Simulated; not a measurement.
# How the geometry moves the gap of MgF2 (Sellaite)

Aim: gaps of MgF2 (Sellaite) at the database cell and after a full relaxation.

Calculated with an electronic-structure code; PBE, HSE06 and G0W0, plane waves, PAW.

### Step 1. The structure

Symmetry: P4_2/mnm, No. 136, tetragonal system. The conventional cell has a = 4.625 Å, b = 4.625 Å, c = 3.052 Å, α = 90.00°, β = 90.00°, γ = 90.00°. Nearest to Mg lie 6 F at 1.98 to 2.00 Å. F has 3 Mg at 1.98 to 2.00 Å nearest. Farther neighbours and most contacts between anions are not listed.

The cell and positions come from the Crystallography Open Database and are kept as given unless a step says otherwise. The default PAW set here is soft_2. Its files were made with PBE.

### Step 2. PBE bands at the given cell

Levels along a band path, at the cheap level, show where the edges lie and whether the meshes to come will hold them.

This step: DFT, PBE, plane waves, PAW.

input.yaml

```yaml
crystal:
  lattice:
    - [4.625, 0.0, 0.0]
    - [0.0, 4.625, 0.0]
    - [0.0, 0.0, 3.052]
  atoms:
    - { symbol: Mg, position: [0.0, 0.0, 0.0] }
    - { symbol: Mg, position: [0.5, 0.5, 0.5] }
    - { symbol: F, position: [0.303, 0.303, 0.0] }
    - { symbol: F, position: [0.197, 0.803, 0.5] }
    - { symbol: F, position: [0.697, 0.697, 0.0] }
    - { symbol: F, position: [0.803, 0.197, 0.5] }
kpoints:
  mp_grid: { grid: [6, 6, 8] }
  band_path:
    path:
      - [[0.0, 0.0, 0.0], [0.0, 0.5, 0.0], [0.5, 0.5, 0.0], [0.0, 0.0, 0.0], [0.0, 0.0, 0.5], [0.0, 0.5, 0.5], [0.5, 0.5, 0.5], [0.0, 0.0, 0.5]]
      - [[0.0, 0.5, 0.0], [0.0, 0.5, 0.5]]
      - [[0.5, 0.5, 0.0], [0.5, 0.5, 0.5]]
    npoints: 10
hamiltonian:
  xc: pbe
scf:
  occupations: { method: fermi_dirac, width: 0.02 }
  n_extra_bands: 6
output:
  eigenvalues: true
  forces: true
  stress: true
  write_density: true
  write_potential: true
  elf: true
  volumetric_format: npy
```

Launch:

```
dft run input.yaml --threads 8 --pin off --max-ram 55296MiB --backend cuda --events-out ev --progress --plain --runs-dir out --devices 1 --max-vram 24GiB  # rebuilt from the run's record
```

Numbers of over 12 decimals in the logs are rounded to 6 here.

Output:

```text
scf.n_extra_bands = 6 over 24 filled bands (N_el = 48.0): the run solves 30 bands
GPUs: using 1 of 1 available (devices: 1).
Engine: dft, x86_64-unknown-linux-gnu
Pseudopotentials: kind: paw
Pseudopotential: Mg, paw, valence charge 10, recommended cutoff 420 eV (normal), Mg.paw
Pseudopotential: F, paw, valence charge 7, recommended cutoff 420 eV (normal), F.paw
Functional definition: PBE
  parameter kappa = 0.804
  parameter beta = 0.066725
  exchange = pbe_x(kappa = kappa, mu = beta*pi^2/3)
  correlation = pbe_c(beta = beta)
device memory: the entry about to start is reckoned to put 2.0 GiB on a device that reports 78.6 GiB free (of which the cap on the GPU budget leaves the run 24.0 GiB)
GPU FFT provider: cuFFT
GPU libraries: cuBLAS 13.8.2, cuFFT 12.4.0, cuSOLVER 12.3.4
Crystal: 6 atoms, lattice volume = 65.284 Å³
Basis set: ecut = 420 eV, 1259 PW (Γ), exchange–correlation on 64×64×48 points (8 copies of the dense FFT grid, shifted against one another)
Bands: 30, of which v1, the nominal top of the filled ones, is band 24 counted from 1 (23 counted from 0)
Symmetry: 16 space group operations
Space group: P42/mnm (ITA 136), of the structure as read, at distance tolerance 4.0e-5 Å
k-points: 50 of 288
Non-local potential: Mg, projectors of the file, l = 0: 3, l = 1: 2, l = 2: 1
Non-local potential: F, projectors of the file, l = 0: 2, l = 1: 2, l = 2: 1
PAW form: soft (Blöchl's): semilocal exchange-correlation on the pseudo side does not see the compensation charge
PAW one-centre angular grid: Mg, 110 points (default); XC on 64 Gauss nodes
PAW one-centre angular grid: F, 110 points (default); XC on 64 Gauss nodes
Initial density: superposition of atomic densities (neutral atoms: chi_scale 0, normalization atom), corrected by the library's trained network
Initial wavefunctions: pseudopotential atomic-orbital guess
GPU buffer pool allocated for 24576 grid points (all kernels)
GPU transforms: local potential and band sums: pruned to the plane-wave sphere, on 32×32×24
Functional: x = pbe(κ = 0.804, μ = 0.219515), c = pbe(β = 0.066725)
SCF iter   1: F=—  HF=-7091.069353 eV  |F-HF|=—  |Δ(HF+E_count)|=         —  Δρ=6.75e-4  dr2=1.88e-4  ethr=1.77e-3  ⟨swp⟩=6.1  Hψ=7221  notcnv=0
preconditioner: auto → Resta (q_TF=auto, 2.592 Å⁻¹)  ε∞=2.7  [insulator: Δε(μ)=7.128 eV  Ē_g=19.740 eV  σ=0.020 eV  W_gap=1.00  n_scr=18 (ndim 8)  ℏωp=26.0 eV  f_vac=0.092  D(μ)=0.00/eV (n_scr^D=0)  ε∞_Penn≈2.7]
SCF iter   2: F=—  HF=-7091.069546 eV  |F-HF|=—  |Δ(HF+E_count)|=   1.93e-4  Δρ=3.91e-4  dr2=7.65e-5  ethr=3.91e-7  ⟨swp⟩=2.4  Hψ=3219  notcnv=0  defer=26
SCF iter   3: F=—  HF=-7091.070010 eV  |F-HF|=—  |Δ(HF+E_count)|=   4.64e-4  Δρ=2.16e-4  dr2=1.90e-5  ethr=1.59e-7  ⟨swp⟩=2.0  Hψ=2179  notcnv=0  defer=26
SCF iter   4: F=—  HF=-7091.070004 eV  |F-HF|=—  |Δ(HF+E_count)|=   5.18e-6  Δρ=4.75e-5  dr2=1.33e-6  ethr=3.95e-8  ⟨swp⟩=2.0  Hψ=2028  notcnv=0  defer=26
iter 5 did not close the SCF: its close was put off for the readings that it lacked (scf_convergence_deferred on its scf_iter line)
SCF iter   5: F=-7091.070006 eV  HF=-7091.070006 eV  |F-HF|=1.13e-7  |Δ(HF+E_count)|=   1.53e-6  Δρ=1.30e-5  dr2=5.15e-8  ethr=2.78e-9  ⟨swp⟩=2.0  Hψ=2194  notcnv=0  defer=26
SCF iter   6: F=-7091.070006 eV  HF=-7091.070006 eV  |F-HF|=1.36e-9  |Δ(HF+E_count)|=   1.31e-7  Δρ=2.57e-6  dr2=2.58e-9  ethr=1.07e-10  ⟨swp⟩=9.1  Hψ=9516  notcnv=0
SCF 1 converged in 6 iterations: F = -7091.070006 eV  dr2 = 2.58e-9
[...]
device memory: the entry about to start is reckoned to put 2.4 GiB on a device that reports 78.6 GiB free (of which the cap on the GPU budget leaves the run 24.0 GiB)
NSCF: frozen V_eff on 93 k-points, pencils in batches of 32, up to order 132
SCF converged after 6 iterations
Free energy (F): -7091.070006 eV
Harris-Foulkes:  -7091.070006 eV  (|F-HF|=1.36e-9)
Internal energy: -7091.070006 eV  (E = F + TS)
E sigma→0 (E₀):  -7091.070006 eV
Fermi energy:    6.008592 eV
--- Per-component energies (eV) ---
  E_band       = -818.080649
  E_kinetic    = 987.649598
  E_local      = -5308.388797  (includes V_loc(G=0)·N_el)
  E_nonlocal   = 483.933399
  E_hartree    = 1914.120636
  E_xc         = -380.943291
  E_vxc        = -488.813193  (∫ρ·V_xc dr)
  E_paw        = -1387.885077  (= ΣΔE_a)
  E_vpaw       = -320.712805  (= ΣTr[D̂ρ^β])
  E_aug_tail   = 0.008348  (compensation charges beyond the density's cutoff)
  E_ewald      = -3399.564823
  E_smearing   = -0.000000  (= −TS)
  E_closure    = 0.000000  (closes the sum)
  Σ components = -7091.070006   (vs F -7091.070006, Δ=0.00e0)
--- Forces (eV/Å), atoms counted from 1 ---
  atom   1  Mg     0.00000000     0.00000000     0.00000000
  atom   2  Mg    -0.00000000    -0.00000000     0.00000000
  atom   3  F     -0.01653582    -0.01653582     0.00000000
  atom   4  F      0.01653582    -0.01653582     0.00000000
  atom   5  F      0.01653582     0.01653582     0.00000000
  atom   6  F     -0.01653582     0.01653582     0.00000000
  max |Σ_I F_I| component: 3.47e-18 eV/Å
--- Stress (GPa, compression-positive) ---
        4.448459       0.000000       0.000000
        0.000000       4.448459       0.000000
        0.000000       0.000000       4.752471
  P = ⅓ Tr σ = 4.5498 GPa (45.498 kbar)
--- Band table (eV; the first three rows and the last of 50) ---
  k-point 0: bands = [... 20 lower, 1.7170, 2.1202, 2.1202, 2.4395, 9.5740, 14.7306, 14.7306, 16.2106, ... 2 higher]
  k-point 1: bands = [... 20 lower, 1.4261, 2.0684, 2.0684, 2.3640, 10.0388, 15.0815, 15.0815, 16.4122, ... 2 higher]
  k-point 2: bands = [... 20 lower, 0.8413, 1.9213, 1.9213, 2.1364, 11.2086, 15.9630, 15.9630, 16.5133, ... 2 higher]
  k-point 49: bands = [... 20 lower, 1.8322, 1.8322, 1.9617, 1.9617, 15.7851, 15.7851, 15.7921, 15.7921, ... 2 higher]
```

Wall time 1.8 s (1 × NVIDIA H100 80GB HBM3 with 8 threads of AMD EPYC 7R13 (Zen 3), shared host); peak memory 0.99 GiB; 2.9 s of CPU time.

Numbers from this step:

```
pressure             : 4.550 GPa
filled bands         : 24
gap                  : 7.134 eV
valence top at       : Γ
conduction bottom at : Γ
least direct gap     : 7.134 eV
```

The gap is direct, at Γ. The pressure of 5 GPa says that this functional would expand the cell; it is kept.

### Step 3. Relaxing cell and ions

A relaxation at this level of theory: leftover forces would pass straight into the levels.

input.yaml, the sections that differ from step 2:

```yaml
kpoints:
  mp_grid: { grid: [4, 4, 8] }
scf:
  occupations: { method: fermi_dirac, width: 0.02 }
relax:
  f_tol: 0.01
  max_steps: 60
  cell: {}
# crystal, hamiltonian: as in step 2
# output: removed
```

Output:

```text
GPUs: using 1 of 1 available (devices: 1).
[...]
GPU FFT provider: cuFFT
GPU libraries: cuBLAS 13.8.2, cuFFT 12.4.0, cuSOLVER 12.3.4
Crystal: 6 atoms, lattice volume = 65.284 Å³
Basis set: ecut = 420 eV, 1259 PW (Γ), exchange–correlation on 64×64×48 points (8 copies of the dense FFT grid, shifted against one another)
Bands: 30, of which v1, the nominal top of the filled ones, is band 24 counted from 1 (23 counted from 0)
Symmetry: 16 space group operations
[...]
k-points: 30 of 128
[...]
GPU buffer pool allocated for 24576 grid points (all kernels)
[...]
SCF iter   1: F=—  HF=-7091.069294 eV  |F-HF|=—  |Δ(HF+E_count)|=         —  Δρ=6.76e-4  dr2=1.87e-4  ethr=1.77e-3  ⟨swp⟩=6.2  Hψ=4297  notcnv=0
[...]
SCF iter   6: F=-7091.069955 eV  HF=-7091.069955 eV  |F-HF|=1.55e-9  |Δ(HF+E_count)|=   1.51e-7  Δρ=2.25e-6  dr2=1.97e-9  ethr=8.58e-11  ⟨swp⟩=2.7  Hψ=3055  notcnv=0
SCF 1 converged in 6 iterations: F = -7091.069955 eV  dr2 = 1.97e-9
[...]
relax step   1: F+E_penalty+E_count = -7091.06995466 eV  Δ(F+E_penalty+E_count) = +0.000e0 eV  max|allowed force component| = 1.657e-2 eV/Å  Δτ_max = 0.0000 Å  P = +4.549 GPa  Ω = 65.284 Å³  (6 SCF iters, dr2 threshold 1.00e-7 eV, accepted)
[...]
relax step   2: F+E_penalty+E_count = -7091.08869711 eV  Δ(F+E_penalty+E_count) = -1.874e-2 eV  max|allowed force component| = 1.395e-3 eV/Å  Δτ_max = 0.0001 Å  P = +2.698 GPa  Ω = 66.308 Å³  energy of the carried Pulay correction = -4.227e-3 eV  (5 SCF iters, dr2 threshold 6.00e-7 eV, accepted)
[...]
relax step   4: F+E_penalty+E_count = -7091.09561158 eV  Δ(F+E_penalty+E_count) = +2.592e-4 eV  max|allowed force component| = 3.182e-3 eV/Å  Δτ_max = 0.0014 Å  P = +0.004 GPa  Ω = 67.939 Å³  energy of the carried Pulay correction = -1.083e-2 eV  (4 SCF iters, dr2 threshold 3.82e-8 eV, accepted)
[...]
relax step   6: F+E_penalty+E_count = -7091.10924128 eV  Δ(F+E_penalty+E_count) = +7.253e-4 eV  max|allowed force component| = 4.058e-4 eV/Å  Δτ_max = 0.0001 Å  P = +0.041 GPa  Ω = 68.226 Å³  energy of the carried Pulay correction = -1.178e-3 eV  (4 SCF iters, dr2 threshold 5.71e-7 eV, accepted)
[...]
relax step   8: F+E_penalty+E_count = -7091.11069315 eV  Δ(F+E_penalty+E_count) = -1.575e-3 eV  max|allowed force component| = 4.430e-4 eV/Å  Δτ_max = 0.0000 Å  P = +0.021 GPa  Ω = 68.256 Å³  stress off target by 2.72e-2 GPa  SCF on the basis re-selected at this cell (its energy is not comparable with the rows above)  (5 SCF iters)
[...]
SCF converged after 5 iterations
Free energy (F): -7091.110693 eV
[...]
Internal energy: -7091.110693 eV  (E = F + TS)
E sigma→0 (E₀):  -7091.110693 eV
Fermi energy:    5.432799 eV
[...]
--- Forces (eV/Å), atoms counted from 1 ---
  atom   1  Mg    -0.00000000    -0.00000000     0.00000000
  atom   2  Mg     0.00000000    -0.00000000    -0.00000000
  atom   3  F      0.00044300     0.00044300     0.00000000
  atom   4  F     -0.00044300     0.00044300    -0.00000000
  atom   5  F     -0.00044300    -0.00044300    -0.00000000
  atom   6  F      0.00044300    -0.00044300     0.00000000
  max |Σ_I F_I| component: 9.22e-19 eV/Å
--- Stress (GPa, compression-positive) ---
        0.027205       0.000000       0.000000
        0.000000       0.027205       0.000000
        0.000000       0.000000       0.008652
  P = ⅓ Tr σ = 0.0210 GPa (0.210 kbar)
--- Band table (eV; the first three rows and the last of 30) ---
  k-point 0: bands = [... 20 lower, 1.3007, 1.7024, 1.7024, 2.0144, 8.8499, 14.0120, 14.0120, 15.4824, ... 2 higher]
  k-point 1: bands = [... 20 lower, 1.0224, 1.6546, 1.6546, 1.9450, 9.3045, 14.3534, 14.3534, 15.6683, ... 2 higher]
  k-point 2: bands = [... 20 lower, 0.4801, 1.5193, 1.5193, 1.7364, 10.4508, 15.2169, 15.2169, 15.7569, ... 2 higher]
  k-point 29: bands = [... 20 lower, 1.4480, 1.4480, 1.5514, 1.5514, 14.8768, 14.8768, 15.1137, 15.1137, ... 2 higher]
--- Relaxed structure (6 steps of the walk, 6 accepted, 2 SCFs on fresh bases) ---
  F+E_penalty+E_count = -7091.11069315 eV   max|allowed force component| = 4.430e-4 eV/Å   (the final SCF, on the basis selected at the relaxed cell)
  cell:  # Å, volume = 68.2562 Å³
    - [4.697671, 0, 0.0]
    - [0, 4.697671, 0.0]
    - [0.0, 0.0, 3.092977]
  atoms:
    - { symbol: Mg, position: [0, 0, 0.0] }
    - { symbol: Mg, position: [0.5, 0.5, 0.500000] }
    - { symbol: F, position: [0.303562, 0.303562, 0.0] }
    - { symbol: F, position: [0.196438, 0.803562, 0.500000] }
    - { symbol: F, position: [0.696438, 0.696438, 0.0] }
    - { symbol: F, position: [0.803562, 0.196438, 0.500000] }
```

Run time: 2.8 s. Hardware: 1 × NVIDIA H100 80GB HBM3 with 8 threads; peak memory 1 GiB.

The steps of the relaxation:

| step | energy less that of the first step (eV) | largest force component (eV/Å) | pressure (GPa) | volume (Å³) |
| --- | --- | --- | --- | --- |
| 1 | 0.0000 | 0.0166 | 4.55 | 65.28 |
| 2 | -0.0187 | 0.0014 | 2.70 | 66.31 |
| 3 | -0.0259 | 0.0056 | 0.11 | 67.87 |
| 4 | -0.0257 | 0.0032 | 0.00 | 67.94 |
| 5* | -0.0400 | 0.0030 | 0.45 | 67.94 |
| 6 | -0.0393 | 0.0004 | 0.04 | 68.23 |
| 7 | -0.0392 | 0.0004 | 0.00 | 68.26 |
| 8* | -0.0407 | 0.0004 | 0.02 | 68.26 |

Relaxation steps marked * repeat the geometry before them on a plane-wave basis chosen anew for their cell, so energy and pressure can jump there.

Forces are held to the 16 operations that the run works with; a distortion that breaks them can't arise in this run.

| conventional cell, symmetrised | before | after | change |
| --- | --- | --- | --- |
| a (Å) | 4.625 | 4.698 | +1.6 % |
| b (Å) | 4.625 | 4.698 | +1.6 % |
| c (Å) | 3.052 | 3.093 | +1.3 % |
| volume (Å³/atom) | 10.88 | 11.38 | +4.6 % |

The relaxed structure:

```xyz
6
Lattice="4.6977 0.0000 0.0000 0.0000 4.6977 0.0000 0.0000 0.0000 3.0930" Properties=species:S:1:pos:R:3 pbc="T T T"
Mg    0.0000    0.0000    0.0000
Mg    2.3488    2.3488    1.5465
F     1.4260    1.4260    0.0000
F     0.9228    3.7749    1.5465
F     3.2716    3.2716    0.0000
F     3.7749    0.9228    1.5465
```

### Step 4. PBE at the relaxed cell

input.yaml

```yaml
crystal:
  lattice:
    - [4.6976714937, 0.0, 0.0]
    - [0.0, 4.6976714937, 0.0]
    - [0.0, 0.0, 3.0929766889]
  atoms:
    - { symbol: Mg, position: [0.0, 0.0, 0.0] }
    - { symbol: Mg, position: [0.5, 0.5, 0.5] }
    - { symbol: F, position: [0.3035622336, 0.3035622336, 0.0] }
    - { symbol: F, position: [0.1964377664, 0.8035622336, 0.5] }
    - { symbol: F, position: [0.6964377664, 0.6964377664, 0.0] }
    - { symbol: F, position: [0.8035622336, 0.1964377664, 0.5] }
kpoints:
  mp_grid: { grid: [6, 6, 8] }
  band_path:
    path:
      - [[0.0, 0.0, 0.0], [0.0, 0.5, 0.0], [0.5, 0.5, 0.0], [0.0, 0.0, 0.0], [0.0, 0.0, 0.5], [0.0, 0.5, 0.5], [0.5, 0.5, 0.5], [0.0, 0.0, 0.5]]
      - [[0.0, 0.5, 0.0], [0.0, 0.5, 0.5]]
      - [[0.5, 0.5, 0.0], [0.5, 0.5, 0.5]]
    npoints: 10
hamiltonian:
  xc: pbe
scf:
  occupations: { method: fermi_dirac, width: 0.02 }
  n_extra_bands: 6
output:
  eigenvalues: true
  forces: true
  stress: true
```

Output:

```text
[...]
GPUs: using 1 of 1 available (devices: 1).
[...]
GPU FFT provider: cuFFT
GPU libraries: cuBLAS 13.8.2, cuFFT 12.4.0, cuSOLVER 12.3.4
Crystal: 6 atoms, lattice volume = 68.256 Å³
Basis set: ecut = 420 eV, 1315 PW (Γ), exchange–correlation on 64×64×48 points (8 copies of the dense FFT grid, shifted against one another)
[...]
k-point 0: bands = [... 20 lower, 1.3007, 1.7024, 1.7024, 2.0144, 8.8498, 14.0120, 14.0120, 15.4824, ... 2 higher]
  k-point 1: bands = [... 20 lower, 1.0224, 1.6546, 1.6546, 1.9451, 9.3045, 14.3534, 14.3534, 15.6683, ... 2 higher]
  k-point 2: bands = [... 20 lower, 0.4801, 1.5193, 1.5193, 1.7364, 10.4507, 15.2169, 15.2169, 15.7569, ... 2 higher]
  k-point 49: bands = [... 20 lower, 1.4480, 1.4480, 1.5514, 1.5514, 14.8768, 14.8768, 15.1137, 15.1137, ... 2 higher]
[key lines of the parts left out:]
SCF converged after 6 iterations
Free energy (F): -7091.110482 eV
Fermi energy:    5.434483 eV
P = ⅓ Tr σ = 0.0202 GPa (0.202 kbar)
```

The job ended after 1.8 s (1 × NVIDIA H100 80GB HBM3 with 8 threads; peak memory 0.99 GiB).

Numbers from this step:

```
pressure             : 0.02022 GPa
gap                  : 6.835 eV
valence top at       : Γ
conduction bottom at : Γ
least direct gap     : 6.835 eV
```

The gap is direct, at Γ.

(Continued in part 2 of 2.)

[Paths, hosts, dates, memory and timing lines, banners, echoed tables and standing remarks are left out of the program output.]

[Logs are printed without paths, hosts, clocks, repeated set-up lines and the standing remarks that a program may print on its own settings, such as how far it seeks lower states.]

[Runs of the session that timed out or met a known fault of the program may be left out.]

[Cells called generated may have been cut or substituted from an entry of the Crystallography Open Database or the Materials Project.]

[Hosts, paths, dates, database ids (printed as entryN), source tags and the programs' standing remarks are cut or masked in the printed files.]
